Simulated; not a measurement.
# MoS2: accuracy against cost in an optics calculation

Numerical settings are varied one series at a time, to find where the response of MoS2 stops changing and what that costs.

Main program and level: unnamed code; DFT, PBE, plane-wave PAW, default files, scalar-relativistic, independent-particle optical response without local fields.

This is a report of a sequence of runs, with most program output left out.

## Step 1: The structure

The cell holds 3 atoms: 1 Mo and 2 S. Cell: a = 3.160 Å, b = 3.160 Å, c = 29.962 Å, α = 90.0°, β = 90.0°, γ = 60.0°. It derives from MoS2. One layer cut from layered MoS2. Vacuum lies along c. The height across the vacuum is the one that the program set for its solve, not the one typed.

## Step 2: Relaxation

The structure was built or cut out here, so it is relaxed before any spectrum is computed.

Contents of input.yaml:

```yaml
crystal:
  lattice:
    - [3.16, 0.0, 0.0]
    - [1.58, 2.73664028, 0.0]
    - [0.0, 0.0, 19.08115]
  atoms:
    - { symbol: Mo, position: [0.66666667, 0.66666667, 0.50016115] }
    - { symbol: S, position: [0.0, 0.0, 0.41926194] }
    - { symbol: S, position: [0.0, 0.0, 0.58073806] }
  periodic: [true, true, false]
kpoints:
  mp_grid: { grid: [8, 8, 1] }
scf:
  occupations: { method: fermi_dirac, width: 0.05 }
hamiltonian:
  xc: pbe
  pseudopotentials: { kind: paw }
output:
  forces: true
  stress: true
relax:
  f_tol: 0.02
  max_steps: 50
  cell: {}
```

Command:

```
> dft run input.yaml --threads 4 --pin off --max-ram 8192MiB --backend cpu --events-out ev --progress --plain --runs-dir out
```

It took 4.9 s on 4 threads of Arm Neoverse V2, shared host; peak memory 0.51 GiB.

The relaxation ends with a largest force component of 0.0011 eV/Å.

## Step 3: Ground state and bands

The self-consistent density comes first; it also tells whether there is a gap, which decides the occupations and the need for a Drude term.

Contents of input.yaml:

```yaml
crystal:
  lattice:
    - [3.1847405012, 0.0, 0.0]
    - [1.5923702506, 2.7580661785, 0.0]
    - [0.0, 0.0, 18.13]
  atoms:
    - { symbol: Mo, position: [0.6666666667, 0.6666666667, 0.4999990807] }
    - { symbol: S, position: [0.0, 0.0, 0.4138043964] }
    - { symbol: S, position: [0.0, 0.0, 0.5861956036] }
kpoints:
  mp_grid: { grid: [8, 8, 1] }
  band_path:
    path:
      - [0.0, 0.0, 0.0]
      - [0.0, -0.5, 0.0]
      - [0.33333333, -0.33333333, 0.0]
      - [0.0, 0.0, 0.0]
    npoints: 16
scf:
  occupations: { method: fermi_dirac, width: 0.05 }
  n_extra_bands: 7
hamiltonian:
  xc: pbe
  pseudopotentials: { kind: paw }
output:
  forces: true
  stress: true
  populations: true
  write_bands: true
```

Run time: 2.1 s. Hardware: 4 threads; peak memory 0.44 GiB.

There is a gap, 1.66 eV on the path, so no carriers' term is needed.

## Step 4: Spectrum

The spectrum is a sum over vertical transitions between filled and empty bands at the fixed density, so many empty bands are needed.

input.yaml, the sections that differ from step 3:

```yaml
kpoints:
  mp_grid: { grid: [8, 8, 1] }
scf:
  occupations: { method: fixed }
output:
  optics:
    e_range: [0, 15]
    de: 0.05
    sigma: 0.15
    nscf_kmesh: { grid: [21, 21, 1] }
    bands: { spectra_wanted_up_to: 15 }
# crystal, hamiltonian: as in step 3
```

Wall time 20 s (4 threads); peak memory 0.94 GiB.

The absorbance of the free sheet, E ∥ x or y has structure finer than the step of the table below, so its rows give means over 0.5 eV, whole bins alone (the curve runs from 0 to 15 eV). Peaks (eV: height): 2.85: 27.3, 4.35: 18.2, 6.25: 15.4, 10.75: 18.0.

The absorbance of the free sheet, E ∥ x or y by photon energy; means over each step:

```
photon energy (eV)  absorbance of the free sheet, E ∥ x or y (%)
               1.0                                             0
               1.5                                         0.844
               2.0                                          4.48
               2.5                                          13.4
               3.0                                          20.0
               3.5                                          14.8
               4.0                                          15.2
               4.5                                          16.6
               5.0                                          15.3
               5.5                                          12.8
               6.0                                          14.8
               6.5                                          11.3
               7.0                                          8.89
               7.5                                          8.77
               8.0                                          4.89
               8.5                                          4.51
               9.0                                          8.09
               9.5                                          9.25
              10.0                                          11.7
              10.5                                          17.0
              11.0                                          16.1
              11.5                                          12.4
              12.0                                          12.8
              12.5                                          11.0
              13.0                                          10.2
              13.5                                          9.78
              14.0                                          8.95
              14.5                                          7.75
```

## Step 5: K-mesh of the sum at mesh points

A plain sum over mesh points converges slowly, because sharp features of the joint density of states are sampled at few places.

input.yaml: that of step 4 with these lines changed.

```diff
@@ -21,3 +21,4 @@
     sigma: 0.15
-    nscf_kmesh: { grid: [21, 21, 1] }
+    nscf_kmesh: { grid: [8, 8, 1] }
+    kdotp_interpolation: "off"
     bands: { spectra_wanted_up_to: 15 }
```

The other runs of the series differ from it in this setting alone.

```csv
k-mesh of the sum at mesh points,static polarisability along x (Å),against the last (%),curve against the last (%),time,memory (GiB)
8×8×1,7.365,+0.33,27.1,3.9 s,0.46
10×10×1,7.314,-0.36,21.3,4.8 s,0.48
14×14×1,7.341,+0.01,9.6,7.1 s,0.5
19×19×1,7.34,-0.00,6.7,11 s,0.6
26×26×1,7.34,+0.00,2.3,18 s,0.79
35×35×1,7.34,+0.00,0.0,30 s,1.1
```

The curve's departure is the area between Im ε of a run and of the last, over the area under the last, as far as both reach. Times are for 4 threads of Arm Neoverse V2, shared host.

The absorbance of the free sheet has structure finer than the step of the table below, so its rows give means over 0.25 eV, whole bins alone (the curve runs from 0 to 15 eV). Peaks (eV: height): 8×8×1 2.750: 28.0, 3.400: 18.8, 4.250: 26.2, 5.300: 17.2, 6.150: 17.0, 10.350: 23.6, 11.800: 16.3; 19×19×1 2.850: 27.3, 3.550: 17.4, 3.950: 17.7, 4.400: 20.7, 4.900: 17.0, 5.750: 15.3, 10.700: 18.8; 35×35×1 2.850: 27.3, 4.350: 18.3, 6.250: 15.5, 10.750: 18.0.

The runs together. Table of absorbance of the free sheet by photon energy; means over each step:

```csv
photon energy (eV),8×8×1 (%),19×19×1 (%),35×35×1 (%)
1.25,0,9.0e-4,0.00178
1.50,0.00713,0.392,0.414
1.75,2.08,3.31,3.23
2.00,9.52,4.43,4.58
2.25,1.71,5.37,5.28
2.50,9.74,12.5,12.5
2.75,26.3,24.7,24.8
3.00,20.6,20.6,20.5
3.25,16.0,12.0,12.3
3.50,15.4,15.9,15.3
3.75,7.37,14.5,15.5
4.00,11.6,15.5,14.6
4.25,24.0,16.3,17.2
4.50,17.3,17.5,16.8
4.75,13.6,14.1,14.8
5.00,11.4,15.3,15.5
5.25,16.9,15.5,14.5
5.50,13.3,10.9,12.1
5.75,13.0,14.5,14.2
6.00,13.5,15.0,14.6
6.25,14.7,14.5,14.9
6.50,11.2,10.7,10.6
6.75,10.8,9.56,9.49
7.00,9.17,9.26,9.15
7.25,8.44,7.65,7.87
7.50,8.06,9.07,9.02
7.75,4.88,7.88,7.69
8.00,4.75,3.91,4.29
8.25,5.97,4.65,4.36
8.50,5.44,4.05,4.21
8.75,7.53,6.23,5.99
9.00,8.48,8.12,8.46
9.25,8.38,8.83,8.84
9.50,5.98,9.95,9.39
9.75,8.23,8.42,9.25
10.00,7.21,12.1,11.4
10.25,19.7,15.5,15.6
10.50,21.4,16.7,17.1
10.75,17.4,18.2,17.6
11.00,14.4,15.9,16.1
11.25,8.78,13.7,14.1
11.50,10.1,12.8,12.4
11.75,15.4,11.2,11.3
12.00,14.9,13.1,12.9
12.25,14.1,12.8,13.1
12.50,9.00,10.8,10.7
12.75,8.92,10.0,9.92
13.00,12.4,10.5,10.3
13.25,10.1,10.4,10.6
13.50,7.09,8.91,9.51
13.75,9.83,10.3,9.99
14.00,10.4,9.27,8.95
14.25,7.08,7.64,7.77
14.50,7.23,8.16,8.08
14.75,7.89,6.45,6.92
```

Even the cheapest run, 8×8×1, lies within 1 % of the last. The whole curve is within 5 % from 26×26×1 on.

## Step 6: K-mesh with k·p interpolation

Interpolation inside the mesh's cells should converge on much coarser meshes.

input.yaml: that of step 5 with these lines changed.

```diff
@@ -21,4 +21,3 @@
     sigma: 0.15
-    nscf_kmesh: { grid: [8, 8, 1] }
-    kdotp_interpolation: "off"
+    nscf_kmesh: { grid: [9, 9, 1] }
     bands: { spectra_wanted_up_to: 15 }
```

The other runs of the series differ from it in this setting alone.

```csv
k-mesh with k·p interpolation,static polarisability along x (Å),against the last (%),main peak (eV),curve against the last (%),time,memory (GiB)
9×9×1,7.34,+0.00,2.84,0.1,8.6 s,0.74
12×12×1,7.34,+0.00,2.84,0.1,10 s,0.81
15×15×1,7.34,-0.00,2.84,0.0,14 s,0.9
21×21×1,7.34,+0.01,2.84,0.3,20 s,0.94
30×30×1,7.34,+0.00,2.84,0.0,32 s,1.2
```

Times are for 4 threads of Arm Neoverse V2, shared host.

The absorbance of the free sheet has structure finer than the step of the table below, so its rows give means over 0.5 eV, whole bins alone (the curve runs from 0 to 15 eV). Peaks (eV: height): 9×9×1 = 15×15×1 2.85: 27.3, 4.35: 18.2, 6.25: 15.4, 10.75: 18.0; 30×30×1 2.85: 27.3, 4.35: 18.2, 6.25: 15.3, 10.75: 18.0.

The runs together. Absorbance of the free sheet against photon energy; means over each step:

```
photon energy (eV)  9×9×1 = 15×15×1 (%)  30×30×1 (%)
               1.0                    0            0
               1.5                0.810        0.811
               2.0                 4.52         4.52
               2.5                 13.4         13.4
               3.0                 20.0         20.0
               3.5                 14.8         14.8
               4.0                 15.2         15.2
               4.5                 16.6         16.6
               5.0                 15.3         15.4
               5.5                 12.8         12.8
               6.0                 14.8         14.8
               6.5                 11.3         11.3
               7.0                 8.87         8.87
               7.5                 8.79         8.79
               8.0                 4.90         4.90
               8.5                 4.48         4.48
               9.0                 8.09         8.09
               9.5                 9.25         9.25
              10.0                 11.8         11.8
              10.5                 17.0         17.0
              11.0                 16.1         16.1
              11.5                 12.4         12.4
              12.0                 12.8         12.8
              12.5                 11.0         11.0
              13.0                 10.2         10.2
              13.5                 9.79         9.79
              14.0                 8.96         8.96
              14.5                 7.75         7.75
```

Even the cheapest run, 9×9×1, lies within 1 % of the last. The whole curve is within 5 % from 9×9×1 on.

## Step 7: Number of bands

Each empty band adds transitions at higher energy and a little to the static response.

input.yaml: that of step 6 with these lines changed.

```diff
@@ -21,3 +21,3 @@
     sigma: 0.15
-    nscf_kmesh: { grid: [9, 9, 1] }
-    bands: { spectra_wanted_up_to: 15 }
+    nscf_kmesh: { grid: [21, 21, 1] }
+    bands: { spectra_wanted_up_to: 6 }
```

The other runs of the series differ from it in this setting alone.

```
number of bands  polarisability from the summed bands alone (angstrom)  against the last (%)  main peak (eV)  time  memory (GiB)
       23 bands                                                  7.068                 -3.67            2.84  13 s          0.73
       33 bands                                                  7.282                 -0.75            2.84  16 s          0.85
       48 bands                                                  7.311                 -0.36            2.84  20 s          0.94
       88 bands                                                   7.33                 -0.09            2.84  31 s           1.2
      157 bands                                                  7.337                 +0.00            2.84  66 s           1.6
```

Times are for 4 threads of Arm Neoverse V2, shared host.

The runs together. Absorbance of the free sheet, 23 bands = 48 bands = 157 bands against photon energy; read off at these points:

| photon energy (eV) | absorbance of the free sheet, 23 bands = 48 bands = 157 bands (%) |
| --- | --- |
| 1.20 | 0 |
| 1.40 | 0.0221 |
| 1.60 | 1.13 |
| 1.80 | 4.00 |
| 2.00 | 4.53 |
| 2.20 | 4.86 |
| 2.40 | 7.15 |
| 2.60 | 18.5 |
| 2.80 | 26.9 |
| 2.85 | 27.3 |
| 3.00 | 20.8 |
| 3.20 | 11.7 |
| 3.40 | 14.0 |
| 3.60 | 16.3 |
| 3.80 | 15.1 |
| 4.00 | 14.3 |
| 4.20 | 16.7 |
| 4.35 | 18.2 |
| 4.40 | 18.0 |
| 4.60 | 15.5 |
| 4.80 | 14.6 |
| 5.00 | 15.4 |
| 5.20 | 15.7 |
| 5.40 | 11.8 |
| 5.60 | 12.8 |
| 5.80 | 14.5 |
| 6.00 | 14.7 |

From 33 bands on, the result stays within 1 % of the last run, at 24 % of its time. With the program's estimate for the higher bands added, the runs give 7.340 to 7.341, so the estimate removes most of this error.

## Step 8: Basis size

The basis has to describe filled and empty states alike.

input.yaml: that of step 7 with these lines changed.

```diff
@@ -16,2 +16,4 @@
   pseudopotentials: { kind: paw }
+basis:
+  ecutwfc: 230.0
 output:
@@ -22,2 +24,2 @@
     nscf_kmesh: { grid: [21, 21, 1] }
-    bands: { spectra_wanted_up_to: 6 }
+    bands: { spectra_wanted_up_to: 15 }
```

The other runs of the series differ from it in this setting alone.

```
basis size  static polarisability along x (Å)  against the last (%)  main peak (eV)  curve against the last (%)   time  memory (GiB)
    230 eV                              7.365                 +0.34            2.82                         3.2  9.7 s          0.72
    290 eV                              7.316                 -0.33            2.84                         0.6   13 s          0.77
    360 eV                               7.34                 +0.00            2.84                         0.1   16 s          0.85
    420 eV                               7.34                 +0.00            2.84                         0.1   20 s          0.94
    520 eV                               7.34                 -0.00            2.84                         0.1   26 s           1.1
    670 eV                               7.34                 +0.00            2.84                         0.0   37 s           1.3
```

Times are for 4 threads of Arm Neoverse V2, shared host.

Even the cheapest run, 230 eV, lies within 1 % of the last. The whole curve is within 5 % from 230 eV on.

## Step 9: K-mesh of the static perturbation run

This series holds local fields and the functional's kernel, unlike the sums above. Perturbation theory needs no empty bands, but the field response converges with the mesh more slowly than the energy.

Contents of input.yaml:

```yaml
crystal:
  lattice:
    - [3.1847405012, 0.0, 0.0]
    - [1.5923702506, 2.7580661785, 0.0]
    - [0.0, 0.0, 18.13]
  atoms:
    - { symbol: Mo, position: [0.6666666667, 0.6666666667, 0.4999990807] }
    - { symbol: S, position: [0.0, 0.0, 0.4138043964] }
    - { symbol: S, position: [0.0, 0.0, 0.5861956036] }
  periodic: [true, true, false]
kpoints:
  mp_grid: { grid: [6, 6, 1] }
scf:
  occupations: { method: fixed }
hamiltonian:
  xc: pbe
  pseudopotentials: { kind: paw }
dielectric:
  field_mesh: kpoints
```

The other runs of the series differ from it in this setting alone.

```csv
k-mesh of the static perturbation run,static polarisability along x (Å),against the last (%),time,memory (GiB)
6×6×1,6.736,-2.79,7.8 s,0.7
7×7×1,6.818,-1.60,9.2 s,0.74
10×10×1,6.913,-0.24,17 s,0.95
13×13×1,6.929,+0.00,27 s,1.2
```

Times are for 4 threads of Arm Neoverse V2, shared host.

From 10×10×1 on, the result stays within 1 % of the last run, at 63 % of its time.

## Step 10: Results

```json
{
  "k-mesh of the sum at mesh points": "8×8×1 (7.365 Å, 3.9 s)",
  "k-mesh with k·p interpolation": "9×9×1 (7.340 Å, 8.6 s)",
  "number of bands": "33 bands (7.282 angstrom, 16 s)",
  "basis size": "230 eV (7.365 Å, 9.7 s)",
  "k-mesh of the static perturbation run": "10×10×1 (6.913 Å, 17 s)"
}
```

In words: Settings that hold the static response within 1 %: number of bands (summed bands alone): 33 bands; k-mesh of the static perturbation run: 10×10×1; basis size: 230 eV; k-mesh of the sum at mesh points: 8×8×1; k-mesh with k·p interpolation: 9×9×1. The static response is most sensitive to the number of bands (summed bands alone), where the cheapest run is off by 3.7 %. For the whole curve within 5 %: k-mesh of the sum at mesh points: 26×26×1; k-mesh with k·p interpolation: 9×9×1; basis size: 230 eV. Converging each setting alone doesn't prove that they hold together. Convergence concerns the numerics only. In the base spectrum excitons and phonon-assisted transitions are missing, and so are local fields; PBE gaps are as a rule too small, which pulls the onset down and the polarisability up. In the base run ε includes the program's bounded estimate of what the bands above those summed add. In the base run the cell is 18.1 Å high, and the in-plane polarisability is (ε − 1) times that height over 4π; a run in another cell uses its own height.

[Logs are printed without paths, hosts, clocks, repeated set-up lines and the standing remarks that a program may print on its own settings, such as how far it seeks lower states.]

[Hosts, paths, dates, database ids (printed as entryN), source tags and the programs' standing remarks are cut or masked in the printed files.]
